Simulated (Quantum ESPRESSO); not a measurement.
**ZnS (F-43m): modes at Γ and the response to a field**

Which modes does ZnS (F-43m) have at the zone centre?

Main program and level: Quantum ESPRESSO 7.5; DFT PBE, scalar-relativistic, plane waves, PseudoDojo norm-conserving pseudopotentials.

This is a report of a sequence of runs, with most program output left out.

The database entry behind the starting cell differs from later determinations by our own check (about 0.1 % short), so it need not match the best structure at ambient conditions.

### 1. Starting point

Symmetry: F-43m, No. 216, cubic system. Conventional cell: a = 5.404 Å, b = 5.404 Å, c = 5.404 Å, α = 90.00°, β = 90.00°, γ = 90.00°. Zn has 4 S at 2.34 Å nearest. Nearest to S lie 4 Zn at 2.34 Å. Farther neighbours and most contacts between anions are not listed.

### 2. A probe with smearing

Before anything dear is run, a loose run with smearing shows whether this is a metal and how far the cell is from rest.

Input file probe.in:

```
&control
   calculation = 'scf'
   prefix = 'x'
   outdir = './tmp'
   pseudo_dir = './pseudo'
   tprnfor = .true.
   tstress = .true.
   verbosity = 'high'
/
&system
   ibrav = 2
   celldm(1) = 10.21207998
   nat = 2
   ntyp = 2
   ecutwfc = 92.0
   occupations = 'smearing'
   smearing = 'gaussian'
   degauss = 0.01
/
&electrons
   conv_thr = 1.0d-07
   mixing_beta = 0.7
   electron_maxstep = 100
/
ATOMIC_SPECIES
 Zn     65.3800  Zn.upf
 S      32.0600  S.upf
ATOMIC_POSITIONS crystal
 Zn     0.250000000   0.250000000   0.250000000
 S      0.000000000   0.000000000   0.000000000
K_POINTS automatic
 6 6 6 0 0 0
```

Started as:

```
OMP_NUM_THREADS=1 mpirun -n 8 pw.x -nk 8 -in probe.in > probe.out
```

It took 2.7 s on 8 MPI ranks of Arm Neoverse V2, shared host; 21 s of CPU time.

Numbers from this step:

```yaml
volume_per_atom: 19.73 Å³
pressure: 1.831 GPa
gap_on_the_k_mesh: 2.112 eV
```

A gap of 2.1 eV opens on this mesh, so the crystal is taken as an insulator; the start stands at 1.8 GPa.

### 3. Relaxing the cell and atoms

The relaxation runs at a cutoff a fifth above that of the response, since stress converges more slowly with the basis than frequencies do. Forces and stress are brought to rest with tight thresholds.

Input file relax.in:

```
&control
   calculation = 'vc-relax'
   prefix = 'x'
   outdir = './tmp'
   pseudo_dir = './pseudo'
   tprnfor = .true.
   tstress = .true.
   forc_conv_thr = 2.0d-05
   etot_conv_thr = 1.0d-07
   nstep = 40
/
&system
   ibrav = 2
   celldm(1) = 10.21207998
   nat = 2
   ntyp = 2
   ecutwfc = 110
   occupations = 'fixed'
   nbnd = 15
/
&electrons
   conv_thr = 1.0d-11
   mixing_beta = 0.7
   electron_maxstep = 100
/
&ions
/
&cell
   press_conv_thr = 0.2
/
ATOMIC_SPECIES
 Zn     65.3800  Zn.upf
 S      32.0600  S.upf
ATOMIC_POSITIONS crystal
 Zn     0.250000000   0.250000000   0.250000000
 S      0.000000000   0.000000000   0.000000000
K_POINTS automatic
 10 10 10 0 0 0
```

Started as:

```
OMP_NUM_THREADS=1 mpirun -n 8 pw.x -nk 8 -in relax.in > relax.out
```

Wall time 45 s (8 MPI ranks).

Relaxation path:

```csv
step,energy less that of the first step (eV),largest force (eV/Å),pressure (GPa),volume (Å³)
1,0.0000,0.0000,1.76,39.45
2,-0.0032,0.0000,1.09,39.81
3,-0.0050,0.0000,0.39,40.20
4,-0.0052,0.0000,0.01,40.42
5,-0.0052,0.0000,0.00,40.43
6,-0.0052,0.0000,0.00,40.43
```

| conventional cell, symmetrised | before | after | change |
| --- | --- | --- | --- |
| a (Å) | 5.404 | 5.448 | +0.8 % |
| b (Å) | 5.404 | 5.448 | +0.8 % |
| c (Å) | 5.404 | 5.448 | +0.8 % |
| volume (Å³/atom) | 19.73 | 20.21 | +2.5 % |

The relaxed structure:

```xyz
2
Lattice="-2.7240 0.0000 2.7240 0.0000 2.7240 2.7240 -2.7240 2.7240 0.0000" Properties=species:S:1:pos:R:3 pbc="T T T"
Zn   -1.3620    1.3620    1.3620
S     0.0000    0.0000    0.0000
```

The last row of the table of steps is pw.x's closing run on a basis chosen anew for the final cell, so its energy can jump.

Read from the output:

| Property | Result |
| --- | --- |
| volume per atom | 20.21 Å³ |
| pressure | 0 GPa |
| gap on the k-mesh | 2.008 eV |

The volume changes by +2.5 % from the cell with which this run began.

### 4. Self-consistent run for the response

Perturbation theory inherits every error of the wavefunctions, so the threshold is set near the limit of the arithmetic. With a gap, occupations are fixed, which also allows the response to an electric field.

Input file scf.in:

```
&control
   calculation = 'scf'
   prefix = 'x'
   outdir = './tmp'
   pseudo_dir = './pseudo'
   tprnfor = .true.
   tstress = .true.
/
&system
   ibrav = 2
   celldm(1) = 10.29533274
   nat = 2
   ntyp = 2
   ecutwfc = 92.0
   occupations = 'fixed'
   nbnd = 15
/
&electrons
   conv_thr = 1.0d-12
   mixing_beta = 0.7
   electron_maxstep = 100
/
ATOMIC_SPECIES
 Zn     65.3800  Zn.upf
 S      32.0600  S.upf
ATOMIC_POSITIONS crystal
 Zn     0.250000000   0.250000000   0.250000000
 S      0.000000000   0.000000000   0.000000000
K_POINTS automatic
 12 12 12 0 0 0
```

Started as:

```
OMP_NUM_THREADS=1 mpirun -n 8 pw.x -nk 8 -in scf.in > scf.out
```

The job ended after 11 s (8 MPI ranks).

This step gave:

```
pressure : -0.002 GPa
```

The cell stands at -0.002 GPa, close enough for phonons.

### 5. Linear response at Γ

At q = 0 one unit cell holds all displacements; symmetry groups them into irreducible representations that are solved one by one. The response to a field gives ε∞ and the Born charges, which polar modes need.

Input file ph.in:

```
phonons
&inputph
   prefix = 'x'
   outdir = './tmp'
   fildyn = 'g.dyn'
   tr2_ph = 1.0d-18
   epsil = .true.
/
0.000000000000 0.000000000000 0.000000000000
```

Started as:

```
OMP_NUM_THREADS=1 mpirun -n 8 ph.x -nk 8 -in ph.in > ph.out
```

It took 5.2 min on 8 MPI ranks; 42 min of CPU time.

Read from the output:

```
miss of the charge sum rule                                       : 9.00e-4 e
largest acoustic frequency at the zone centre before the sum rule : -3 cm⁻¹
highest optical zone-centre mode (no LO-TO term)                  : 259.5 cm⁻¹
lowest optical zone-centre mode                                   : 259.5 cm⁻¹
mean high-frequency dielectric constant                           : 5.984
largest Born charge in size (third of the trace)                  : 2.033 e
```

Born charge (rows field, columns displacement), before the sum rule (e), principal values of the symmetric part by kind of site:

| atom | atoms with these values | low | middle | high | mean |
| --- | --- | --- | --- | --- | --- |
| Zn1 | 1 | 2.03 | 2.03 | 2.03 | 2.03 |
| S2 | 1 | -2.03 | -2.03 | -2.03 | -2.03 |

In full for S2:

```
-2.03  0.00  0.00
 0.00 -2.03  0.00
 0.00  0.00 -2.03
```

High-frequency dielectric tensor:

```
5.98 0.00 0.00
0.00 5.98 0.00
0.00 0.00 5.98
```

The acoustic modes at Γ come out as far as 3.0 cm⁻¹ from zero, where they should vanish, a small numerical error; the Born charges miss their sum rule by 9.0e-4 e, which is good.

### 6. Modes with the sum rule

A rigid shift of the crystal must cost nothing, but grids and finite bases break this; the acoustic sum rule is imposed before the matrix is diagonalised again. With Born charges the intensities follow, and the static dielectric tensor.

Input file dynmat.in:

```
&input
   fildyn = 'g.dyn'
   asr = 'simple'
   fileig = 'dynmat.eig'
   lperm = .true.
/
```

Started as:

```
dynmat.x -in dynmat.in > dynmat.out
```

Elapsed: 0.47 s, on 1 thread.

Read from the output:

```yaml
mean_static_dielectric_constant: 9.455
```

Unit eigenvectors of the mass-weighted matrix after the sum rule; no LO-TO term. Modes at Γ, with each element's share of the kinetic energy:

```csv
mode,frequency (cm⁻¹),symmetry,Zn %,S %
1,0.0,acoustic,67,33
2,0.0,acoustic,67,33
3,0.0,acoustic,67,33
4,259.5,T2,33,67
5,259.5,T2,33,67
6,259.5,T2,33,67
```

Displacements in mode 4 (259.5 cm⁻¹), the largest set to 1:
```
Zn1 -0.49  0.00  0.00
S2   1.00  0.00  0.00
```

Degenerate modes summed, no LO-TO term. Lines of the infrared spectrum (strongest = 100):

```
position (cm⁻¹)  lines merged  label  IR intensity, relative
            260             3     T2                     100
```

Static dielectric tensor (ions relaxed, fixed cell):

```
9.46 0.00 0.00
0.00 9.46 0.00
0.00 0.00 9.46
```

The rule moves no optical mode by more than 0.1 cm⁻¹.

### 7. Check by a frozen phonon

The atoms are moved along one mode, by 0.015 Å at most in any Cartesian component, and the restoring forces give its frequency without the response code: a check of the response kernel of this functional.

Input file frozen.in:

```
&control
   calculation = 'scf'
   prefix = 'x'
   outdir = './tmp'
   pseudo_dir = './pseudo'
   tprnfor = .true.
/
&system
   ibrav = 2
   celldm(1) = 10.29533274
   nat = 2
   ntyp = 2
   ecutwfc = 92.0
   occupations = 'fixed'
   nbnd = 15
/
&electrons
   conv_thr = 1.0d-11
   mixing_beta = 0.7
   electron_maxstep = 100
/
ATOMIC_SPECIES
 Zn     65.3800  Zn.upf
 S      32.0600  S.upf
ATOMIC_POSITIONS crystal
 Zn     0.248649852   0.248649852   0.251350148
 S      0.002753276   0.002753276  -0.002753276
K_POINTS automatic
 12 12 12 0 0 0
```

Started as:

```
OMP_NUM_THREADS=1 mpirun -n 8 pw.x -nk 8 -in frozen.in > frozen.out
```

Wall time 36 s (8 MPI ranks); 4.8 min of CPU time.

This step gave:

- gap on the k-mesh: 1.989 eV
- frequency from the forces: 259.5 cm⁻¹
- frequency from linear response: 259.5 cm⁻¹

The forces give 259.5 cm⁻¹ against 259.5 cm⁻¹ from linear response after the sum rule.

### 8. The LO-TO splitting (1 0 0)

A longitudinal polar mode sets up a macroscopic field that stiffens it; the term hangs on the direction from which q goes to zero.

Input file dynmat.in:

```
&input
   fildyn = 'g.dyn'
   asr = 'simple'
   fileig = 'dynmat.eig'
   q(1) = 1.0
   q(2) = 0.0
   q(3) = 0.0
/
```

Started as:

```
dynmat.x -in dynmat.in > dynmat.out
```

Elapsed: 0.46 s, on 1 thread.

Numbers from this step:

```
highest mode moved by the LO-TO term : 326.2 cm⁻¹
```

Zone-centre frequencies as printed; negative means imaginary. Modes:

```csv
mode,frequency (cm⁻¹)
1,0
2,0
3,0
4,259.5
5,259.5
6,326.2
```

The field moves one mode, from 260 to 326 cm⁻¹; the others stay.

### 9. Ground state, volume × 0.94

Bonds stiffen under compression, so frequencies follow the volume; the atoms are not relaxed anew.

scf.in: that of step 4 with these lines changed.

```diff
@@ -10,3 +10,3 @@
    ibrav = 2
-   celldm(1) = 10.29533274
+   celldm(1) = 10.08516493
    nat = 2
```

Started as:

```
OMP_NUM_THREADS=1 mpirun -n 8 pw.x -nk 8 -in scf.in > scf.out
```

Run time: 11 s. Hardware: 8 MPI ranks.

This step gave:

- volume per atom: 19.00 Å³
- pressure: 4.845 GPa
- gap on the k-mesh: 2.277 eV

### 10. Linear response at Γ, volume × 0.94

It starts from a fresh copy of the ground state of step 9.

ph.in: that of step 5 with these lines changed.

```diff
@@ -4,3 +4,3 @@
    outdir = './tmp'
-   fildyn = 'g.dyn'
+   fildyn = 's.dyn'
    tr2_ph = 1.0d-18
```

Started as:

```
OMP_NUM_THREADS=1 mpirun -n 8 ph.x -nk 8 -in ph.in > ph.out
```

Wall time 2.9 min (8 MPI ranks).

The run was cut off at its time limit.

### 11. Ground state, volume × 0.97

scf.in: that of step 9 with these lines changed.

```diff
@@ -10,3 +10,3 @@
    ibrav = 2
-   celldm(1) = 10.08516493
+   celldm(1) = 10.19133237
    nat = 2
```

Started as:

```
OMP_NUM_THREADS=1 mpirun -n 8 pw.x -nk 8 -in scf.in > scf.out
```

It took 11 s on 8 MPI ranks.

This step gave:

```yaml
volume_per_atom: 19.61 Å³
pressure: 2.228 GPa
gap_on_the_k_mesh: 2.140 eV
```

### 12. Zone-centre response, volume × 0.97

It starts from a fresh copy of the ground state of step 11.

ph.in is that of step 10.

Started as:

```
OMP_NUM_THREADS=1 mpirun -n 8 ph.x -nk 8 -in ph.in > ph.out
```

Elapsed: 3.1 min, on 8 MPI ranks.

The run was cut off at its time limit.

### 13. Self-consistent run for the response, volume × 1.03

scf.in: that of step 11 with these lines changed.

```diff
@@ -10,3 +10,3 @@
    ibrav = 2
-   celldm(1) = 10.19133237
+   celldm(1) = 10.39727335
    nat = 2
```

Started as:

```
OMP_NUM_THREADS=1 mpirun -n 8 pw.x -nk 8 -in scf.in > scf.out
```

The job ended after 11 s (8 MPI ranks; 89 s of CPU time).

Numbers from this step:

```
volume per atom   : 20.82 Å³
pressure          : -1.907 GPa
gap on the k-mesh : 1.883 eV
```

### 14. Zone-centre response, volume × 1.03

It starts from a fresh copy of the ground state of step 13.

ph.in is that of step 12.

Started as:

```
OMP_NUM_THREADS=1 mpirun -n 8 ph.x -nk 8 -in ph.in > ph.out
```

The job ended after 3.3 min (8 MPI ranks).

The run was cut off at its time limit.

### 15. Ground state, volume × 1.06

scf.in: that of step 13 with these lines changed.

```diff
@@ -10,3 +10,3 @@
    ibrav = 2
-   celldm(1) = 10.39727335
+   celldm(1) = 10.49725327
    nat = 2
```

Started as:

```
OMP_NUM_THREADS=1 mpirun -n 8 pw.x -nk 8 -in scf.in > scf.out
```

Elapsed: 11 s, on 8 MPI ranks.

Read from the output:

```yaml
volume_per_atom: 21.43 Å³
pressure: -3.539 GPa
gap_on_the_k_mesh: 1.763 eV
```

### 16. Zone-centre response, volume × 1.06

It starts from a fresh copy of the ground state of step 15.

ph.in is that of step 14.

Started as:

```
OMP_NUM_THREADS=1 mpirun -n 8 ph.x -nk 8 -in ph.in > ph.out
```

Elapsed: 3.8 min, on 8 MPI ranks.

The run was cut off at its time limit.

### 17. Outcome

| Item | Value |
| --- | --- |
| space group after relaxation | F-43m |
| volume per atom | 20.2 Å³ |
| gap on the k-mesh | 2.01 eV |
| highest optical zone-centre mode (no LO-TO term) | 259.5 cm⁻¹ |
| highest mode moved by the LO-TO term | 326.2 cm⁻¹ |
| mean high-frequency dielectric constant | 5.98 |
| largest Born charge in size (third of the trace) | 2.03 e |
| mean static dielectric constant | 9.46 |
| imaginary optical modes at the zone centre (no q mesh in this session) | none |

In words: At the PBE level the optical modes of ZnS (F-43m) at the zone centre (no LO-TO term) lie at 260 cm⁻¹. Along the directions run, the highest mode that the macroscopic field moves lies at 326 cm⁻¹. Lattice motion raises the mean dielectric constant from 5.984 to 9.455. The Born charge of S is -2.033 e against a formal charge of -2, close to the ionic value. The Lyddane-Sachs-Teller relation holds: (ωLO/ωTO)² is 1.58 and ε₀/ε∞ is 1.58. These are harmonic frequencies at zero temperature: anharmonic shifts and linewidths and thermal expansion are left out.

[Host names and launcher messages were left out of these logs when they were recorded.]

[Logs are printed without paths, hosts, clocks, repeated set-up lines and the standing remarks that a program may print on its own settings, such as how far it seeks lower states.]

[Hosts, paths, dates, database ids (printed as entryN), source tags and the programs' standing remarks are cut or masked in the printed files.]
